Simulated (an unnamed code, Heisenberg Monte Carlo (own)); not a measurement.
# From J_ij to an ordering temperature, by hand: CoPd

The couplings of CoPd come from one DFT run. What ordering temperature do they give in mean field, and can the program's values be reproduced by hand?

Program: the unnamed code. Level of theory: PBEsol; plane-wave spin-polarised DFT, collinear, default PAW files, exchange couplings from one run's states. Results are calculated unless marked as measured.

In doubt: couplings from runs with rigid moments are approximate, which bears on exchange couplings and what follows from them.

## 1. The starting structure

Symmetry: R-3m, No. 166, trigonal system. Conventional cell: a = 2.692 Å, b = 2.692 Å, c = 12.882 Å, α = 90.00°, β = 90.00°, γ = 120.00°. Co has 6 Pd at 2.65 Å and 6 Co at 2.69 Å nearest. Nearest to Pd lie 6 Co at 2.65 Å and 6 Pd at 2.69 Å. Farther neighbours are not listed.

## 2. The couplings

File input.yaml:

```yaml
crystal:
  lattice:
    - [1.3459330638, 0.7770748167, 4.2939193827]
    - [-1.3459330638, 0.7770748167, 4.2939193827]
    - [0.0, -1.5541496334, 4.2939193827]
  atoms:
    - { symbol: Co, position: [0.0, 0.0, 0.0], spin: 2.0 }
    - { symbol: Pd, position: [0.5, 0.5, 0.5] }
magnetization:
  spin_polarized: true
kpoints:
  mp_grid: { grid: [20, 20, 20] }
  band_path:
    path:
      - [0.0, 0.0, 0.0]
      - [0.5, 0.5, 0.5]
      - [0.8114996686, 0.1885003314, 0.5]
      - [0.5, -0.1885003314, 0.1885003314]
      - [0.5, 0.0, 0.0]
      - [0.0, 0.0, 0.0]
      - [0.3442501657, -0.3442501657, 0.0]
    npoints: 11
hamiltonian:
  xc: pbesol
scf:
  occupations: { method: fermi_dirac, width: 0.15 }
  lower_state_search: "off"
output:
  write_bands: true
  eigenstates:
    nscf_kmesh: { grid: [24, 24, 24] }
    top_band: c36
    exchange_couplings: { magnetic: [{ species: Co }], moments: rigid }
checkpoint:
  read: ground.run
```

On the command line:

```sh
> dft run input.yaml --threads 2 --pin off --max-ram 5120MiB --backend cpu --events-out ev --progress --plain --runs-dir out
```

Numbers of over 12 decimals in the logs are rounded to 6 here.

The program printed:

```text
[...]
k-point 0 ↑: bands = [... 14 lower, 15.5391, 16.5734, 16.5734, 17.5488, 17.5488, 18.5884, 24.6047, 35.2774, ... 1 higher]
  k-point 1 ↑: bands = [... 14 lower, 15.5580, 16.5467, 16.5830, 17.1726, 17.5301, 19.0397, 24.6307, 35.3077, ... 1 higher]
  k-point 2 ↑: bands = [... 14 lower, 15.6138, 16.4638, 16.6143, 16.6198, 17.4759, 19.8267, 24.7197, 35.0502, ... 1 higher]
  k-point 780 ↓: bands = [... 14 lower, 17.0326, 17.1268, 17.7458, 17.7458, 18.6013, 18.6013, 31.7639, 33.7370, ... 1 higher]
[key lines of the parts left out:]
SCF converged after 3 iterations
Magnetization: 2.1765 μB (18.5883 up, 16.4117 down)
Free energy (F): -11999.457595 eV
Fermi energy:    18.354323 eV
```

Run time: 13 min. Hardware: 2 threads of Arm Neoverse V2, shared host; peak memory 2.3 GiB; 25 min of CPU time.

This run about the ferromagnetic state, at rigid moments, gave the couplings below. The convention is E = −Σ J_ij e_i·e_j over ordered pairs of unit vectors, so every pair counts twice and J > 0 favours parallel moments. The Co atoms that carry the moments see the same couplings, so one of them stands for all; s is +1 for neighbours whose moment is parallel in this state and −1 for opposed ones.

```
distance (Å)  neighbours z   s  J (meV)
        2.69             6  +1     17.7
        4.57             6  +1     3.82
        4.66             6  +1     1.34
        5.30             6  +1    -1.59
        5.38             6  +1   0.0594
        5.95            12  +1    0.415
        7.06            12  +1  0.00485
        7.12            12  +1   -0.135
        7.56             6  +1    0.177
```

Shells beyond 7.56 Å are left out: from this cut on the running sum stays, over the next shells, within 2.5 % of the sum out to 11.7 Å, so closeness to the program's value is partly built in; the exercise shows the formula.

## 3. The molecular field

In mean field each spin sees h = 2 J₀ m along its own direction, with J₀ = Σ z s J (the 2 comes from counting each pair twice). For classical unit spins m = coth x − 1/x with x = h/k_BT, which is x/3 for small x, so order sets in at k_BT = 2 J₀/3.

| distance (Å) | z × s × J | term (meV) | running J₀ (meV) | 2 J₀/3k_B (K) |
| --- | --- | --- | --- | --- |
| 2.69 | 6 × (+1) × (17.7) | 106 | 106 | 822 |
| 4.57 | 6 × (+1) × (3.82) | 22.9 | 129 | 999 |
| 4.66 | 6 × (+1) × (1.34) | 8.04 | 137 | 1061 |
| 5.30 | 6 × (+1) × (-1.59) | -9.54 | 128 | 987 |
| 5.38 | 6 × (+1) × (0.0594) | 0.356 | 128 | 990 |
| 5.95 | 12 × (+1) × (0.415) | 4.98 | 133 | 1029 |
| 7.06 | 12 × (+1) × (0.00485) | 0.0582 | 133 | 1029 |
| 7.12 | 12 × (+1) × (-0.135) | -1.62 | 131 | 1017 |
| 7.56 | 6 × (+1) × (0.177) | 1.06 | 132 | 1025 |

With k_B = 0.08617 meV/K: T = 2 × 132.5 / (3 × 0.08617) = 1025 K. The program, summing all shells, gives 1042 K.

## 4. Spin waves

A small precession e_i ∝ exp(iq·R_i) about the ferromagnet obeys ħω(q) = (2g/μ)[J(0) − J(q)], without damping, with g = 2, μ = 2.073 the moment in Bohr magnetons that a rotation carries, and J(q) = Σ J cos(q·R). At the point S0, q = (0.344, -0.344, 0.000) in fractions of the reciprocal vectors:

| distance (Å) | z | Σ cos(q·R) | (z − Σ cos) × J (meV) |
| --- | --- | --- | --- |
| 2.69 | 6 | -2.99 | 159 |
| 4.57 | 6 | -0.23 | 23.8 |
| 4.66 | 6 | 5.91 | 0.114 |
| 5.30 | 6 | 0.49 | -8.75 |
| 5.38 | 6 | -2.94 | 0.531 |
| 5.95 | 12 | 0.18 | 4.91 |
| 7.06 | 12 | -1.19 | 0.0640 |
| 7.12 | 12 | -5.81 | -2.40 |
| 7.56 | 6 | -0.87 | 1.22 |

The sum is 179 meV, so ħω = 4 × 178.5 / 2.073 = 344 meV. The program's branch has 351 meV there.

## 5. Long waves

For small q, 1 − cos(q·R) ≈ (q·R)²/2, and the mean over directions gives q²R²/6. So ħω = D q² with D = (4/μ) Σ z J R²/6 = 425 meV Å² from the listed shells; the program's fit gives 495 meV Å². The weight R² lets far shells count more here than in J₀, so the short table is less accurate for D.

## 6. Energies of other orders

The energy of a collinear order is −Σ z s J a spin, with the signs s of that order. Summed by program over every pair out to 11.7 Å, against the free energies of self-consistent runs at a smearing of 0.15 eV (meV a magnetic atom, above «ferro +»; q in fractions of the reciprocal vectors of the smallest cell):

| typed order | from the couplings | self-consistent | largest moment (μB) |
| --- | --- | --- | --- |
| antiferro q=(1/2,1/2,1/2) +− | 42.5 | 63.4 | 1.91 |
| antiferro q=(0,0,1/2) +− | 150 | 171 | 1.74 |
| antiferro q=(0,1/2,1/2) +− | 185 | 212 | 1.67 |

## 7. Outcome

```yaml
j0_from_the_table: 132 meV
mean_field_temperature_by_hand: 1025 K
mean_field_temperature_of_the_program: 1042 K
magnon_at_s0_by_hand_and_by_the_program: 344 and 351 meV
spin_wave_stiffness_by_hand_and_by_the_program: 425 and 495 meV Å²
```

What this shows: The table gives J₀ = 132 meV and a mean-field temperature of 1025 K, 1.7 % from the program's value. Summed by distance, the neighbours at 2.69 Å support the order most, with 106 meV. The negative terms, 2 of 9, work against the order and lower J₀ by 11.2 meV together. The couplings miss the energies of the other orders by up to 33 %; leaving out the last 1 Å of pairs moves the sums by up to 1.12 meV. Fluctuations lower the estimate: 741 K by Tyablikov, 740 K by Monte Carlo (own code), smoothed heat-capacity peak and 823 K by its susceptibility peak, against 1042 K in mean field.

What this leaves open: This exercise is set only for crystals whose listed pairs give the program's mean-field value within 4 %, so that agreement is no test of the method. Temperatures are for classical spins of fixed length. Couplings at rigid moments can miss size and sign. The cell is a computed entry of a database, at its computed volume; whether it is the phase that this substance takes at low temperature was not checked, so the results belong to this structure alone. The program's own search for lower states was off in the run that this rests on.

[Logs and program files are shortened in this print: banners, set-up blocks, solver, clock and traceback lines can be left out without a mark of their own.]

[Logs are printed without paths, hosts, clocks, repeated set-up lines and the standing remarks that a program may print on its own settings, such as how far it seeks lower states.]

[Hosts, paths, dates, database ids (printed as entryN), source tags and the programs' standing remarks are cut or masked in the printed files.]

[Where a cell is said to come from a database of computed structures, the database is the Materials Project.]
